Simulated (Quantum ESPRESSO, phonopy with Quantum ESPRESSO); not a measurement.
# RbCl (Fm-3m): thermal conductivity from displaced supercells

Aim: the lattice thermal conductivity of RbCl, from forces on displaced supercells.

What experiment has found for this phase:
- thermal conductivity 2.8 W/m/K near room temperature (given in “Combining the AFLOW GIBBS and Elastic Libraries to efficiently and robustly screen thermo-mechanical properties of solids”, 2017, arXiv:1611.05714)

Calculated with Quantum ESPRESSO 7.5; DFT LDA, scalar-relativistic, plane waves, GBRV ultrasoft pseudopotentials.

This is a report of a sequence of runs, with most program output left out.

The database entry behind the starting cell differs from later determinations by our own check (about 0.5 % short), so it need not match the best structure at ambient conditions.

## (1) Set-up

The structure is cubic, space group Fm-3m (No. 225). The conventional cell has a = 6.548 Å, b = 6.548 Å, c = 6.548 Å, α = 90.00°, β = 90.00°, γ = 90.00°. Nearest to Rb lie 6 Cl at 3.27 Å. Nearest to Cl lie 6 Rb at 3.27 Å. Farther neighbours and most contacts between anions are not listed.

## (2) A first coarse run

Before spending time, one coarse run tells the gap and the pressure of the starting cell.

File probe.in:

```
 &control
    calculation='scf',
    prefix='x',
    outdir='./tmp',
    pseudo_dir='./pseudo',
    tprnfor=.true.,
    tstress=.true.,
    verbosity='high',
 /
 &system
    ibrav=0,
    nat=2,
    ntyp=2,
    ecutwfc=40.0,
    ecutrho=240.0,
    occupations='smearing',
    smearing='gaussian',
    degauss=0.01,
 /
 &electrons
    conv_thr=1.0d-07,
    mixing_beta=0.7,
    electron_maxstep=100,
 /
ATOMIC_SPECIES
 Rb     85.4678  Rb.upf
 Cl     35.4500  Cl.upf
CELL_PARAMETERS angstrom
     0.000000000    3.274000000    3.274000000
     3.274000000    0.000000000    3.274000000
     3.274000000    3.274000000    0.000000000
ATOMIC_POSITIONS crystal
 Rb     0.000000000   0.000000000   0.000000000
 Cl     0.500000000   0.500000000   0.500000000
K_POINTS automatic
 6 6 6 0 0 0
```

Launch:

```bash
$ OMP_NUM_THREADS=1 mpirun -n 8 pw.x -nk 8 -in probe.in > probe.out
```

Run time: 1.9 s. Hardware: 8 MPI ranks of Arm Neoverse V2, shared host; 14 s of CPU time.

This step gave:

```yaml
volume_per_atom: 35.09 Å³
pressure: -1.421 GPa
gap_on_the_k_mesh: 4.595 eV
```

The start is under -1.4 GPa at this level and looks like an insulator or semiconductor on this mesh.

## (3) Relaxation

The vibrations must be taken about the equilibrium of this functional, not about the starting cell, so the structure is relaxed.

File relax.in:

```
 &control
    calculation='vc-relax',
    prefix='x',
    outdir='./tmp',
    pseudo_dir='./pseudo',
    tprnfor=.true.,
    tstress=.true.,
    forc_conv_thr=2.0d-05,
    etot_conv_thr=1.0d-07,
    nstep=40,
 /
 &system
    ibrav=0,
    nat=2,
    ntyp=2,
    ecutwfc=40.0,
    ecutrho=240.0,
    occupations='fixed',
    nbnd=10,
 /
 &electrons
    conv_thr=1.0d-11,
    mixing_beta=0.7,
    electron_maxstep=100,
 /
 &ions
 /
 &cell
    press_conv_thr=0.1,
 /
ATOMIC_SPECIES
 Rb     85.4678  Rb.upf
 Cl     35.4500  Cl.upf
CELL_PARAMETERS angstrom
     0.000000000    3.274000000    3.274000000
     3.274000000    0.000000000    3.274000000
     3.274000000    3.274000000    0.000000000
ATOMIC_POSITIONS crystal
 Rb     0.000000000   0.000000000   0.000000000
 Cl     0.500000000   0.500000000   0.500000000
K_POINTS automatic
 6 6 6 0 0 0
```

Launch:

```bash
$ OMP_NUM_THREADS=1 mpirun -n 8 pw.x -nk 8 -in relax.in > relax.out
```

The job ended after 10 s (8 MPI ranks).

Step by step:

| step | energy less that of the first step (eV) | largest force (eV/Å) | volume (Å³) |
| --- | --- | --- | --- |
| 1 | 0.0000 | 0.0000 | 70.19 |
| 2 | -0.0044 | 0.0000 | 69.68 |
| 3 | -0.0104 | 0.0000 | 68.91 |
| 4 | -0.0176 | 0.0000 | 67.78 |
| 5 | -0.0245 | 0.0000 | 66.10 |
| 6 | -0.0262 | 0.0000 | 64.61 |
| 7 | -0.0262 | 0.0000 | 64.75 |
| 8 | -0.0262 | 0.0000 | 64.75 |
| 9 | -0.0261 | 0.0000 | 64.75 |

| conventional cell, symmetrised | before | after | change |
| --- | --- | --- | --- |
| a (Å) | 6.548 | 6.374 | -2.7 % |
| b (Å) | 6.548 | 6.374 | -2.7 % |
| c (Å) | 6.548 | 6.374 | -2.7 % |
| volume (Å³/atom) | 35.09 | 32.37 | -7.8 % |

Final coordinates:

```xyz
2
Lattice="0.0000 3.1871 3.1871 3.1871 0.0000 3.1871 3.1871 3.1871 0.0000" Properties=species:S:1:pos:R:3 pbc="T T T"
Rb    0.0000    0.0000    0.0000
Cl    3.1871    3.1871    3.1871
```

This step gave:

```
volume per atom   : 32.37 Å³
pressure          : 0.001 GPa
gap on the k-mesh : 4.853 eV
```

After the last step pw.x solved the final cell once more on a basis chosen for it, which moves the energy without moving the atoms.

## (4) Self-consistent run

A tight ground state at this cell gives the energy of this member; its pressure is the stress at this cutoff, which can carry an offset from the finite basis.

File scf.in:

```
 &control
    calculation='scf',
    prefix='x',
    outdir='./tmp',
    pseudo_dir='./pseudo',
    tprnfor=.true.,
    tstress=.true.,
 /
 &system
    ibrav=0,
    nat=2,
    ntyp=2,
    ecutwfc=40.0,
    ecutrho=240.0,
    occupations='fixed',
    nbnd=10,
 /
 &electrons
    conv_thr=1.0d-12,
    mixing_beta=0.7,
    electron_maxstep=100,
 /
ATOMIC_SPECIES
 Rb     85.4678  Rb.upf
 Cl     35.4500  Cl.upf
CELL_PARAMETERS angstrom
     0.000000000    3.187135448    3.187135448
     3.187135448    0.000000000    3.187135448
     3.187135448    3.187135448    0.000000000
ATOMIC_POSITIONS crystal
 Rb     0.000000000   0.000000000   0.000000000
 Cl     0.500000000   0.500000000   0.500000000
K_POINTS automatic
 8 8 8 0 0 0
```

Launch:

```bash
$ OMP_NUM_THREADS=1 mpirun -n 8 pw.x -nk 8 -in scf.in > scf.out
```

The job ended after 2.7 s (8 MPI ranks).

On a basis chosen for the relaxed cell the pressure is 0.001 GPa, small enough for phonons.

## (5) Born charges and dielectric tensor

In a polar crystal the Born charges and ε∞ give the long-range dipole term that a finite supercell misses. They are those of this k-mesh and were not tested on a denser one; where the gap is small they converge slowly, and the LO modes with them.

File ph.in:

```
phonons
 &inputph
    prefix='x',
    outdir='./tmp',
    fildyn='x.dyn',
    tr2_ph=1.0d-18,
    epsil=.true.,
 /
0.000000000 0.000000000 0.000000000
```

scf.in is that of step 4.

Launch:

```bash
$ OMP_NUM_THREADS=1 mpirun -n 8 ph.x -nk 8 -in ph.in > ph.out
```

It took 45 s on 8 MPI ranks.

This step gave:

```
Γ frequencies : -6.85, -6.85, -6.85, 132.1, 132.1, 132.1 cm⁻¹ (negative: imaginary)
Γ symmetry    : T_1u G_15 G_4- I, T_1u G_15 G_4- I, T_1u G_15 G_4- I, T_1u G_15 G_4- I, T_1u G_15 G_4- I, T_1u G_15 G_4- I
```

ε∞:

```
2.52 0.00 0.00
0.00 2.52 0.00
0.00 0.00 2.52
```

Born charge (rows field, columns displacement), before the sum rule (e), principal values of the symmetric part by kind of site:

| atom | atoms with these values | low | middle | high | mean |
| --- | --- | --- | --- | --- | --- |
| Rb1 | 1 | 1.16 | 1.16 | 1.16 | 1.16 |
| Cl2 | 1 | -1.16 | -1.16 | -1.16 | -1.16 |

In full for Cl2:

```
-1.16  0.00  0.00
 0.00 -1.16  0.00
 0.00  0.00 -1.16
```

The Born charges sum to zero within 0.0011 e; the rest is removed before use. Acoustic frequencies in this log differ from zero by the error of the sum rule, which ph.x does not impose.

## (6) A displaced supercell

One atom (for the harmonic constants) or a pair of atoms (for the cubic ones) is moved by a few hundredths of an ångström; the forces on all atoms give a column of force constants. The threshold is tight because the forces are small.

System of this step: RbCl. The cell holds 54 atoms: 27 Rb and 27 Cl. Its edges and angles: a = 13.522 Å, b = 13.522 Å, c = 13.522 Å, α = 60.0°, β = 60.0°, γ = 60.0°. It derives from RbCl, repeated 3×3×3.

File disp-00001.in:

```
 &control
    calculation='scf',
    prefix='x',
    outdir='./tmp',
    pseudo_dir='./pseudo',
    tprnfor=.true.,
    disk_io='none',
 /
 &system
    ibrav=0,
    nat=54,
    ntyp=2,
    ecutwfc=40.0,
    ecutrho=240.0,
    occupations='fixed',
    nbnd=218,
 /
 &electrons
    conv_thr=1.0d-11,
    mixing_beta=0.7,
    electron_maxstep=100,
 /
ATOMIC_SPECIES
 Rb     85.4678  Rb.upf
 Cl     35.4500  Cl.upf
CELL_PARAMETERS angstrom
     0.000000000    9.561406344    9.561406344
     9.561406344    0.000000000    9.561406344
     9.561406344    9.561406344    0.000000000
ATOMIC_POSITIONS crystal
 Rb     0.001479085   0.000000000   0.000000000
 Rb     0.333333333   0.000000000   0.000000000
 Rb     0.666666667   0.000000000   0.000000000
 Rb     0.000000000   0.333333333   0.000000000
 Rb     0.333333333   0.333333333   0.000000000
 Rb     0.666666667   0.333333333   0.000000000
 Rb     0.000000000   0.666666667   0.000000000
 Rb     0.333333333   0.666666667   0.000000000
[... 42 atom lines left out ...]
 Cl     0.833333333   0.500000000   0.833333333
 Cl     0.166666667   0.833333333   0.833333333
 Cl     0.500000000   0.833333333   0.833333333
 Cl     0.833333333   0.833333333   0.833333333
K_POINTS automatic
 2 2 2 0 0 0
```

Launch:

```bash
$ OMP_NUM_THREADS=1 mpirun -n 4 pw.x -nk 4 -in disp-00001.in > disp-00001.out
```

It took 29 min on 4 MPI ranks.

At this level the gap is 4.85 eV on the k-mesh of the self-consistent run, which can miss the band edges.

## (7) Harmonic constants from the forces

This step: DFT LDA, scalar-relativistic, plane waves, GBRV ultrasoft pseudopotentials (phonopy with Quantum ESPRESSO 4.10.0 / 7.5).

Run time: 30 min. Hardware: 8 threads.

Numbers from this step:

```
point group                              : m-3m
highest frequency                        : 183.3 cm⁻¹
Debye temperature from the second moment : 201 K
lowest frequency on the path             : 0 cm⁻¹
zero-point energy                        : 0.03767 eV/cell
Γ frequencies                            : 0, 0, 0, 132.2, 132.2, 132.2 cm⁻¹ (negative: imaginary)
```

Phonopy, LO-TO term from ph.x's tensors. The phonon branches at the labelled points (cm⁻¹):

| point | branch 1 | branch 2 | branch 3 | branch 4 | branch 5 | branch 6 |
| --- | --- | --- | --- | --- | --- | --- |
| Γ | 0 | 0 | 0 | 132 | 132 | 183 |
| halfway | 27 | 27 | 90 | 134 | 134 | 152 |
| X | 40 | 40 | 72 | 135 | 135 | 139 |
| halfway | 46 | 52 | 71 | 134 | 136 | 139 |
| U | 59 | 66 | 75 | 130 | 138 | 139 |
| jump to K | 59 | 66 | 75 | 130 | 138 | 139 |
| halfway | 35 | 66 | 82 | 122 | 136 | 161 |
| Γ | 0 | 0 | 0 | 132 | 132 | 183 |
| halfway | 50 | 50 | 66 | 128 | 128 | 172 |
| L | 75 | 75 | 108 | 122 | 122 | 152 |
| halfway | 69 | 70 | 93 | 125 | 132 | 144 |
| W | 60 | 60 | 84 | 128 | 138 | 138 |
| halfway | 47 | 63 | 69 | 133 | 136 | 139 |
| X | 40 | 40 | 72 | 135 | 135 | 139 |

Phonopy on the run's constants, 15x15x15 mesh, Gaussian sigma 2.0 cm⁻¹. Table of modes by wavenumber; read off at these points; values in 1/cm⁻¹/cell:

| wavenumber (cm⁻¹) | Cl | Rb |
| --- | --- | --- |
| -10.0 | 0 | 0 |
| -5.0 | 0 | 8.5e-6 |
| 0.0 | 5.0e-5 | 1.2e-4 |
| 5.0 | 1.5e-4 | 3.6e-4 |
| 10.0 | 3.5e-4 | 8.3e-4 |
| 15.0 | 0.00108 | 0.00264 |
| 20.0 | 0.00154 | 0.00379 |
| 25.0 | 0.00214 | 0.00536 |
| 30.0 | 0.00347 | 0.00891 |
| 35.0 | 0.00480 | 0.0126 |
| 40.0 | 0.00759 | 0.0207 |
| 45.0 | 0.00933 | 0.0267 |
| 50.0 | 0.00933 | 0.0290 |
| 55.0 | 0.00957 | 0.0325 |
| 60.0 | 0.0101 | 0.0397 |
| 65.0 | 0.0107 | 0.0508 |
| 65.8 | 0.0110 | 0.0547 |
| 70.0 | 0.00922 | 0.0653 |
| 72.4 | 0.00714 | 0.0735 |
| 75.0 | 0.00448 | 0.0565 |
| 80.0 | 0.00400 | 0.0221 |
| 85.0 | 0.00385 | 0.0268 |
| 90.0 | 0.00511 | 0.0422 |
| 92.0 | 0.00521 | 0.0454 |
| 95.0 | 0.00364 | 0.0369 |
| 100.0 | 0.00124 | 0.0123 |
| 105.0 | 2.7e-4 | 0.00327 |
| 110.0 | 1.5e-5 | 2.5e-4 |
| 115.0 | 3.6e-4 | 6.2e-6 |
| 120.0 | 0.0298 | 0.00172 |
| 125.0 | 0.0848 | 0.0111 |
| 130.0 | 0.0939 | 0.0230 |
| 133.8 | 0.108 | 0.0349 |
| 135.0 | 0.106 | 0.0346 |
| 140.0 | 0.0700 | 0.0148 |
| 145.0 | 0.0379 | 0.00336 |
| 150.0 | 0.0275 | 0.00234 |
| 155.0 | 0.0164 | 0.00226 |
| 160.0 | 0.0118 | 0.0024 |
| 165.0 | 0.00903 | 0.00239 |
| 170.0 | 0.00623 | 0.00197 |
| 175.0 | 0.00426 | 0.00151 |
| 180.0 | 0.00236 | 9.1e-4 |
| 185.0 | 2.4e-4 | 9.8e-5 |
| 190.0 | 0 | 0 |

Harmonic. Thermo, by row:

| T (K) | F_vib (meV/atom) | S (J/mol-atom/K) | C_V (J/mol-atom/K) |
| --- | --- | --- | --- |
| 0 | 18.84 | 0 | 0 |
| 50 | 17.37 | 8.23 | 13.2 |
| 100 | 9.87 | 20.21 | 20.63 |
| 150 | -3.01 | 29.07 | 22.85 |
| 200 | -19.89 | 35.78 | 23.73 |
| 250 | -39.86 | 41.12 | 24.15 |
| 300 | -62.35 | 45.55 | 24.39 |
| 350 | -86.96 | 49.32 | 24.53 |
| 400 | -113.4 | 52.6 | 24.62 |
| 450 | -141.4 | 55.51 | 24.69 |
| 500 | -170.9 | 58.11 | 24.74 |
| 550 | -201.6 | 60.47 | 24.77 |
| 600 | -233.5 | 62.63 | 24.8 |
| 650 | -266.5 | 64.61 | 24.82 |
| 700 | -300.4 | 66.45 | 24.84 |
| 750 | -335.3 | 68.17 | 24.85 |
| 800 | -371.1 | 69.77 | 24.86 |
| 850 | -407.6 | 71.28 | 24.87 |
| 900 | -444.9 | 72.7 | 24.88 |
| 950 | -483 | 74.05 | 24.88 |
| 1000 | -521.7 | 75.32 | 24.89 |

No LO-TO term. Modes at Γ, with each element's share of the kinetic energy:

| mode | frequency (cm⁻¹) | symmetry | Rb % | Cl % |
| --- | --- | --- | --- | --- |
| 1 | 0.0 | T1u | 71 | 29 |
| 2 | 0.0 | T1u | 71 | 29 |
| 3 | 0.0 | T1u | 71 | 29 |
| 4 | 132.2 | T1u | 29 | 71 |
| 5 | 132.2 | T1u | 29 | 71 |
| 6 | 132.2 | T1u | 29 | 71 |

Displacements in mode 5 (132.2 cm⁻¹), the largest set to 1:
```
Rb1  0.00 -0.06 -0.41
Cl2  0.00  0.14  1.00
```

No mode is imaginary beyond numerical noise along the path.

The time given is that of the 2 pw.x runs on displaced cells behind this step.

## (8) A displaced supercell

This step: DFT LDA, scalar-relativistic, plane waves, GBRV ultrasoft pseudopotentials (Quantum ESPRESSO 7.5).

Edit disp-00001.in of step 6 so:

```diff
@@ -30,3 +30,3 @@
 ATOMIC_POSITIONS crystal
- Rb     0.001479085   0.000000000   0.000000000
+ Rb     0.002218628   0.000000000   0.000000000
  Rb     0.333333333   0.000000000   0.000000000
```

Launch:

```bash
$ OMP_NUM_THREADS=1 mpirun -n 2 pw.x -nk 2 -in disp-00001.in > disp-00001.out
```

It took 6.6 min on 2 MPI ranks.

The run ended with an error.

## (9) A displaced supercell

disp-00002.in, as its differences from disp-00001.in of step 8:

```diff
@@ -30,3 +30,3 @@
 ATOMIC_POSITIONS crystal
- Rb     0.002218628   0.000000000   0.000000000
+ Rb     0.000000000   0.000000000   0.000000000
  Rb     0.333333333   0.000000000   0.000000000
@@ -57,3 +57,3 @@
  Rb     0.666666667   0.666666667   0.666666667
- Cl     0.166666667   0.166666667   0.166666667
+ Cl     0.168885295   0.166666667   0.166666667
  Cl     0.500000000   0.166666667   0.166666667
```

Launch:

```bash
$ OMP_NUM_THREADS=1 mpirun -n 2 pw.x -nk 2 -in disp-00002.in > disp-00002.out
```

Elapsed: 14 min, on 2 MPI ranks.

The run ended with an error.

## (10) Results

```yaml
kappa_at_300_k: not obtained
```

**Reading.** The third-order batch did not finish on sound settings.

[Logs are printed without paths, hosts, clocks, repeated set-up lines and the standing remarks that a program may print on its own settings, such as how far it seeks lower states.]

[Hosts, paths, dates, database ids (printed as entryN), source tags and the programs' standing remarks are cut or masked in the printed files.]

[A step with changed settings may run another functional than the one named; its input shows which.]

[Of the runs on displaced cells, only some may be shown.]
